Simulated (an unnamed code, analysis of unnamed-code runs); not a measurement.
# The substitutional impurity Se_Si in Si (Fd-3m) at charge −1, part 2 of 2

Wanted: the geometry of Se_Si at charge −1 in Si (Fd-3m), and the states that it brings. We take a cell of 64 host atoms with 1 Si taken out and 1 Se put in.

unnamed code; plane-wave PAW DFT, r2SCAN; relaxation and single points of a defect supercell at fixed charge in a uniform background.

So far: Starting point; Geometry, r2SCAN.

**2. Geometry, r2SCAN (continued)**

Level of this step: plane-wave PAW DFT, r2SCAN; relaxation of all atoms of a defect supercell at fixed charge in a uniform background (unnamed code).

Step by step:

| step | energy less that of the first step (eV) | largest force component (eV/Å) |
| --- | --- | --- |
| 1 | 0.0000 | 1.8364 |
| 2 | -1.4710 | 0.4639 |
| 3 | -1.5217 | 0.4929 |
| 4 | -1.5972 | 0.0960 |
| 5 | -1.6015 | 0.0334 |
| 6 | -1.6019 | 0.0109 |
| 7 | -1.6020 | 0.0050 |

The atoms that moved most (Å, from the sites as typed, ahead of the random displacement, the mean shift of all atoms taken out):

| atom | dx | dy | dz | length |
| --- | --- | --- | --- | --- |
| Si61 | 0.126 | 0.125 | 0.125 | 0.217 |
| Si16 | -0.122 | -0.122 | 0.121 | 0.210 |
| Si23 | -0.119 | 0.118 | -0.120 | 0.206 |
| Si38 | 0.118 | -0.119 | -0.119 | 0.206 |
| Se57 | -0.034 | -0.034 | -0.033 | 0.058 |
| Si60 | 0.021 | 0.021 | -0.017 | 0.034 |
| Si59 | 0.021 | -0.017 | 0.021 | 0.034 |
| Si58 | -0.017 | 0.021 | 0.020 | 0.033 |

The largest force component ends at 0.0050 eV/Å, within the tolerance of 0.01 eV/Å. The energy fell by 1.60 eV, counted from the randomly displaced start.

Neighbours of Se57 at the end:

| atom | distance (Å) |
| --- | --- |
| Si38 | 2.545 |
| Si23 | 2.545 |
| Si16 | 2.548 |
| Si61 | 2.633 |
| Si12 | 3.813 |
| Si34 | 3.813 |
| Si19 | 3.813 |
| Si27 | 3.868 |
| Si42 | 3.869 |
| Si44 | 3.869 |
| Si28 | 3.869 |
| Si51 | 3.870 |
| Si50 | 3.870 |
| Si58 | 3.926 |
| Si59 | 3.926 |
| Si60 | 3.927 |

**3. Levels and charges at this geometry**

The relaxed structure is kept and the sampling changed to a 2×2×2 shifted mesh. This run also reports how far each state near the gap is spread, and the spin density at the nuclei.

The sampling is now a 2×2×2 shifted mesh.

qm1_M1.point/input.yaml

```yaml
crystal:
  checkpoint: "../qm1_M1.relax_smeared.run"
  host: checkpoint
total_charge: -1
basis:
  ecutwfc: 500
  xc_grid: 2
hamiltonian:
  xc: r2scan
kpoints:
  mp_grid: { grid: [2, 2, 2], shift: [0.5, 0.5, 0.5] }
magnetization:
  spin_polarized: true
  initial_magnetization: 1
  spin_locking: { lock_magnetization: hard }
scf:
  occupations: { method: fermi_dirac, width: 0.01 }
  max_iter: 80
output:
  forces: true
  eigenvalues: true
  charged_corrections:
    epsilon: 13.23
    static_epsilon: 13.23
    defect_position: [0.5, 0.5, 0.5]
  eigenstates: { localisation: true }
  populations: true
  efg: {}
checkpoint:
  read: "../qm1_M1.relax_smeared.run"
  write: "../qm1_M1.point.run"
  compress: false
  write_wavefunctions: false
  write_every: 100000
```

Launch:

```
> dft run input.yaml --threads 4 --pin off --max-ram 8478MiB --backend cpu --events-out ev --progress --plain --runs-dir out
```

Numbers of over 12 decimals in the logs are rounded to 6 here.

Output:

```text
[...]
Warning: at least one further symmetry operation maps every atom of the structure, as the run holds it, onto an atom to within 3.28e-5 (fractional), and is not used: no operation is sought that the atoms, as the run holds them, miss by more than 2.00e-5, [...]
[...]
crystal.checkpoint: the structure is that of <dir>, a `relax` run, at its step 7: its result, under r2scan at a charge of -1 e; 64 atoms read, 0 with a starting moment; crystal.structure_sha256 for this input is
[...]
Crystal: 64 atoms, lattice volume = 1290.932 Å³
Basis set: ecut = 500 eV, 32795 PW (Γ), exchange–correlation on 160×160×160 points (8 copies of the dense FFT grid, shifted against one another)
Bands: 199, of which v1, the nominal top of the filled ones, is band 135 counted from 1 (134 counted from 0)
Symmetry: 1 space group operations
[...]
k-points: 4 of 8 (time reversal used)
[...]
Stability of the state it starts from, as read at its close in the collinear treatment: not read, because the mixer in use, unlike msr1, does not test its closes by its own steps (another_mixer); its run was given moments
Starting moments: Σ|m| = 1 μB on 64 of 64 sites; this step starts from the density that it was given
[...]
SCF iter   1: F=—  HF=-45730.579130 eV  |F-HF|=—  |Δ(HF+E_count)|=         —  Δρ=1.50e-3 (↑1.50e-3 ↓1.31e-3)  dr2=1.51e-1  dr2_τ=3.44e-4  dr2_m=1.80e-3  M=1.000 μB ∫|m|=1.094 μB  β_m=1.20  ethr=5.89e-5  ⟨swp⟩=6.5  Hψ=10477  notcnv=0
[...]
spin=Collinear: Resta preconditioning applied to the charge; magnetization (m = ρ↑ − ρ↓) channel mixes plain (no charge-response kernel on spin).
SCF iter   2: F=—  HF=-45730.575847 eV  |F-HF|=—  |Δ(HF+E_count)|=   3.28e-3  Δρ=1.03e-3 (↑1.03e-3 ↓9.93e-4)  dr2=8.60e-2  dr2_τ=5.64e-5  dr2_m=1.07e-4  M=1.000 μB ∫|m|=1.065 μB  β_m=1.20  ethr=5.63e-5  ⟨swp⟩=3.1  Hψ=2798  notcnv=0  κ⁻¹=1.0e0(r=1)
[...]
SCF iter  12: F=-45730.562194 eV  HF=-45730.562194 eV  |F-HF|=7.93e-10  |Δ(HF+E_count)|=   7.52e-9  Δρ=3.33e-7 (↑3.33e-7 ↓3.15e-7)  dr2=5.09e-9  dr2_τ=1.30e-11  dr2_m=1.81e-10  M=1.000 μB ∫|m|=1.056 μB  ethr=1.12e-11  ⟨swp⟩=3.0  Hψ=3735  notcnv=0
SCF 1 converged in 12 iterations: F = -45730.562194 eV  dr2 = 5.09e-9
[...]
this state was not tested for a lower state beside it, because the mixer in use, unlike msr1, does not test its closes by its own steps (another_mixer; see scf.mixing.algorithm and scf.lower_state_search)
SCF converged after 12 iterations
Magnetization: 1.0000 μB (135.0000 up, 134.0000 down)
Absolute magnetization: 1.0574 μB (∫|ρ↑−ρ↓|, with the PAW one-centre terms)
[...]
Per-site moments (μB) at R_I (Å): [(0.000837035, 0.973966), (0.00437526, 0.969037), (0.00437654, 0.969026), [... 61 left out ...]
Free energy (F): -45730.562194 eV
[...]
Internal energy: -45730.555461 eV  (E = F + TS)
E sigma→0 (E₀):  -45730.558827 eV
Entropy (-TS):   -0.006733 eV (-0.105 meV/atom)
Fermi energy:    7.239675 (↑ 7.239675, ↓ 7.015397) eV
[...]
--- Forces (eV/Å), atoms counted from 1 ---
  atom   1  Si     0.03969399     0.03931438     0.03941060
  atom   2  Si     0.11901619    -0.07779506    -0.07674867
  [... 9 atoms left out ...]
  atom  12  Si    -0.12106003    -0.12110599     0.02349718
  [... 3 atoms left out ...]
  atom  16  Si     0.14079525     0.14157915    -0.15482987
  [... 2 atoms left out ...]
  atom  19  Si    -0.12071015     0.02378552    -0.12001525
  [... 3 atoms left out ...]
  atom  23  Si     0.13350828    -0.15141234     0.13751766
  [... 10 atoms left out ...]
  atom  34  Si     0.02291788    -0.12054737    -0.12014173
  [... 3 atoms left out ...]
  atom  38  Si    -0.15116208     0.13381414     0.13653550
  [... 5 atoms left out ...]
  atom  44  Si    -0.04685041    -0.11009348     0.12508622
  [... 6 atoms left out ...]
  atom  51  Si    -0.04635402     0.12564650    -0.11013758
  [... 5 atoms left out ...]
  atom  57  Se     0.12683548     0.12724132     0.12655818
  [... 3 atoms left out ...]
  atom  61  Si    -0.15575524    -0.15512428    -0.15341222
  [... 3 atoms left out ...]
  max |Σ_I F_I| component: 7.51e-3 eV/Å
--- PAW observables at the nuclei: V_zz in 10²¹ V/m², potentials from the cell's mean, atoms counted from 1 ---
  [... 22 lines on atoms farther from the defect left out ...]
  atom  12  Si V_zz =    +0.375451   η = 0.1498   by run symmetry: allowed
            electrostatic potential = -1357.954177 V   contact ρ = 12788.888657 e/Å³   contact ρ_s (e/Å³): all electrons +0.137188, valence +0.132421
  [... 6 lines on atoms farther from the defect left out ...]
  atom  16  Si V_zz =    +6.743920   η = 0.0003   by run symmetry: allowed
[...]
atom  19  Si V_zz =    +0.374252   η = 0.1501   by run symmetry: allowed
[...]
atom  23  Si V_zz =    +6.730515   η = 0.0015   by run symmetry: allowed
[...]
atom  34  Si V_zz =    +0.373292   η = 0.1548   by run symmetry: allowed
[...]
atom  38  Si V_zz =    +6.729325   η = 0.0013   by run symmetry: allowed
[...]
atom  44  Si V_zz =    +0.421796   η = 0.5232   by run symmetry: allowed
[...]
atom  51  Si V_zz =    +0.423415   η = 0.5167   by run symmetry: allowed
[...]
atom  57  Se V_zz =    -2.464715   η = 0.0297   by run symmetry: allowed
[...]
atom  61  Si V_zz =    +6.848485   η = 0.0007   by run symmetry: allowed
[...]
--- Charged-cell corrections in eV (Makov–Payne, q = -1.000 e, ε = 13.230) ---
[...]
E_corr1          = +0.141807  (monopole, q²α_M/2εL)
[...]
--- Band table (eV; the first three rows and the last of 8) ---
[...]
[... further k-points left out ...]
--- Löwdin populations: 64 sites ---
  site symbol       q [e]    m [muB]
     0     Si      3.9760     0.0039
     1     Si      3.9723     0.0152
  [... 9 atoms left out ...]
    11     Si      3.9699     0.0173
  [... 3 atoms left out ...]
    15     Si      3.9149     0.0166
  [... 2 atoms left out ...]
    18     Si      3.9700     0.0173
  [... 3 atoms left out ...]
    22     Si      3.9143     0.0166
  [... 10 atoms left out ...]
    33     Si      3.9700     0.0173
  [... 3 atoms left out ...]
    37     Si      3.9143     0.0166
  [... 5 atoms left out ...]
    43     Si      3.9688     0.0154
  [... 6 atoms left out ...]
    50     Si      3.9688     0.0154
  [... 5 atoms left out ...]
    56     Se     16.0293     0.0071
  [... 3 atoms left out ...]
    60     Si      3.9390     0.0321
  [... 3 atoms left out ...]
  spilling = 0.010670 (of n_electrons = 269.000000)
```

It took 2.6 min on 4 threads of Intel Xeon 6975P-C (Granite Rapids), shared host; peak memory 6.8 GiB; 10 min of CPU time.

Under r2SCAN at a 2×2×2 shifted mesh the largest force component on this structure is 0.16 eV/Å, so it isn't at rest in these settings.

States next to the filling edge at the first k-point, on the run's own zero (eigenstates.tsv). The participation number counts the atoms that a state is spread over, of 64; bands count from 0.

| spin | band | energy (eV) | occupation | participation | largest share on | share |
| --- | --- | --- | --- | --- | --- | --- |
| down | 128 | 5.255 | 1.00 | 51.0 | Si1 | 0.04 |
| down | 129 | 5.255 | 1.00 | 51.0 | Si1 | 0.04 |
| down | 130 | 5.311 | 1.00 | 54.3 | Si9 | 0.02 |
| down | 131 | 5.772 | 1.00 | 62.1 | Si17 | 0.02 |
| down | 132 | 5.773 | 1.00 | 62.1 | Si9 | 0.02 |
| down | 133 | 6.770 | 1.00 | 25.8 | Si16 | 0.09 |
| down | 134 | 7.279 | 0.00 | 63.4 | Si23 | 0.02 |
| down | 135 | 7.279 | 0.00 | 63.4 | Si16 | 0.02 |
| down | 136 | 7.416 | 0.00 | 45.2 | Si61 | 0.08 |
| down | 137 | 7.627 | 0.00 | 57.3 | Si16 | 0.05 |
| down | 138 | 7.627 | 0.00 | 57.3 | Si38 | 0.04 |
| up | 130 | 5.300 | 1.00 | 54.2 | Si9 | 0.03 |
| up | 131 | 5.763 | 1.00 | 62.1 | Si17 | 0.02 |
| up | 132 | 5.763 | 1.00 | 62.1 | Si9 | 0.02 |
| up | 133 | 6.740 | 1.00 | 25.4 | Si16 | 0.09 |
| up | 134 | 7.246 | 0.35 | 63.4 | Si23 | 0.02 |
| up | 135 | 7.246 | 0.35 | 63.4 | Si16 | 0.02 |
| up | 136 | 7.384 | 0.00 | 44.4 | Si61 | 0.09 |
| up | 137 | 7.599 | 0.00 | 57.6 | Si16 | 0.05 |
| up | 138 | 7.600 | 0.00 | 57.6 | Si38 | 0.04 |
| up | 139 | 7.763 | 0.00 | 51.6 | Si61 | 0.05 |
| up | 140 | 7.947 | 0.00 | 27.8 | Si61 | 0.13 |

Löwdin populations of the atoms near the centre, and their excess over far atoms of the same element, which can also hold differences between inequivalent host sites (the log counts sites from 0):

| atom | distance from the centre (Å) | electrons | excess |
| --- | --- | --- | --- |
| Se57 | 0.06 | 16.029 | - |
| Si38 | 2.56 | 3.914 | -0.059 |
| Si23 | 2.57 | 3.914 | -0.059 |
| Si16 | 2.57 | 3.915 | -0.059 |
| Si61 | 2.58 | 3.939 | -0.035 |
| Si34 | 3.86 | 3.970 | -0.004 |
| Si12 | 3.86 | 3.970 | -0.004 |
| Si19 | 3.86 | 3.970 | -0.004 |

The atoms' spheres hold 0.25 of the 1 μB, none over 0.02 μB.

Isotropic hyperfine couplings from the contact spin densities (Fermi contact term with core polarisation, no dipolar part), the largest:

| atom | isotope | distance from the centre (Å) | contact spin density (e/Å³) | A (MHz) |
| --- | --- | --- | --- | --- |
| Si61 | 29Si | 2.58 | 0.438 | -57.7 |
| Si53 | 29Si | 4.52 | 0.312 | -41.1 |
| Si45 | 29Si | 4.51 | 0.312 | -41.1 |
| Si29 | 29Si | 4.52 | 0.312 | -41.1 |
| Si5 | 29Si | 7.06 | 0.228 | -30.0 |
| Si37 | 29Si | 5.92 | 0.218 | -28.7 |
| Si21 | 29Si | 5.93 | 0.218 | -28.6 |
| Si13 | 29Si | 5.92 | 0.217 | -28.6 |
| Se57 | 77Se | 0.06 | 0.180 | 22.8 |
| Si3 | 29Si | 6.66 | 0.144 | -19.0 |

From the caveats of place-levels on the r2SCAN run of this state at a 2×2×2 shifted mesh, each cut to its opening words:

- charge −1 (1 μB): it parts from the run at its places by a charge that spreads by about 4.5 Å along one vector (1.9 Å or more is wide), by its potential at epsilon 13.23, taken [...]
- charge −1 (1 μB): a band-filling correction moves a carrier to the host's band edge, which changes its energy by -0.357 eV
- charge −1 (1 μB): flagged: stability check not made

**4. What came out**

```json
{"charge": "−1", "total moment": "1.00 μB, locked in the input", "energy gained in the first finished relaxation of this state as set up": "1.60 eV, from the randomly displaced start", "largest displacement from the ideal sites": "0.22 Å", "neighbours of Se57": "Si 2.55, Si 2.55, Si 2.55, Si 2.63, Si 3.81, Si 3.81, Si 3.81, Si 3.87, Si 3.87, Si 3.87, Si 3.87, Si 3.87, Si 3.87 Å", "move of Se57 off its site": "0.06 Å", "states at the filling edge": "filled in part"}
```

At charge −1 the cell relaxes by 1.60 eV from its start (a figure that depends in part on that start) in its first finished relaxation; after the last one (r2SCAN) atoms stand up to 0.22 Å from the ideal sites. place-levels (r2SCAN) holds charge −1 at 1 μB, and puts (0/−1) at 0.82 eV (with band filling) above the valence top, with a gap of 0.77 eV. The energy fell by 1.602 eV from the randomly displaced start; against the sites as typed, Si61 ends farthest off, by 0.22 Å, once the mean shift is taken out. Against a neutral run at the same places, place-levels reads the difference in charge as wide (4.46 Å where it is widest against the cell, wide from 1.89 Å); the carrier so read can be that of either run. Under r2SCAN at a 2×2×2 shifted mesh, some levels at the filling edge are filled in part, under a smearing of 0.01 eV. Under r2SCAN at a 2×2×2 shifted mesh, the place-levels run that reads this state adds a band-filling term of -0.36 eV, which it does where it finds carriers beyond a band edge of the host. Under r2SCAN the spin or a carrier reads as spread out; as far as it is, those hyperfine couplings shrink as the cell grows and aren't those of a centre alone. What this leaves open: r2SCAN makes the gap too small and tends to spread out bound carriers; force components of up to 0.16 eV/Å remain in a run at the final settings.

[Logs are printed without paths, hosts, clocks, repeated set-up lines and the standing remarks that a program may print on its own settings, such as how far it seeks lower states.]

[Hosts, paths, dates, database ids (printed as entryN), source tags and the programs' standing remarks are cut or masked in the printed files.]

[A defect's name tells the site on which it was built; relaxed atoms can leave that site.]

[For some hosts the program warned that the k-mesh of the response run may be too coarse for force constants and the static dielectric constant; such warnings are not shown here.]
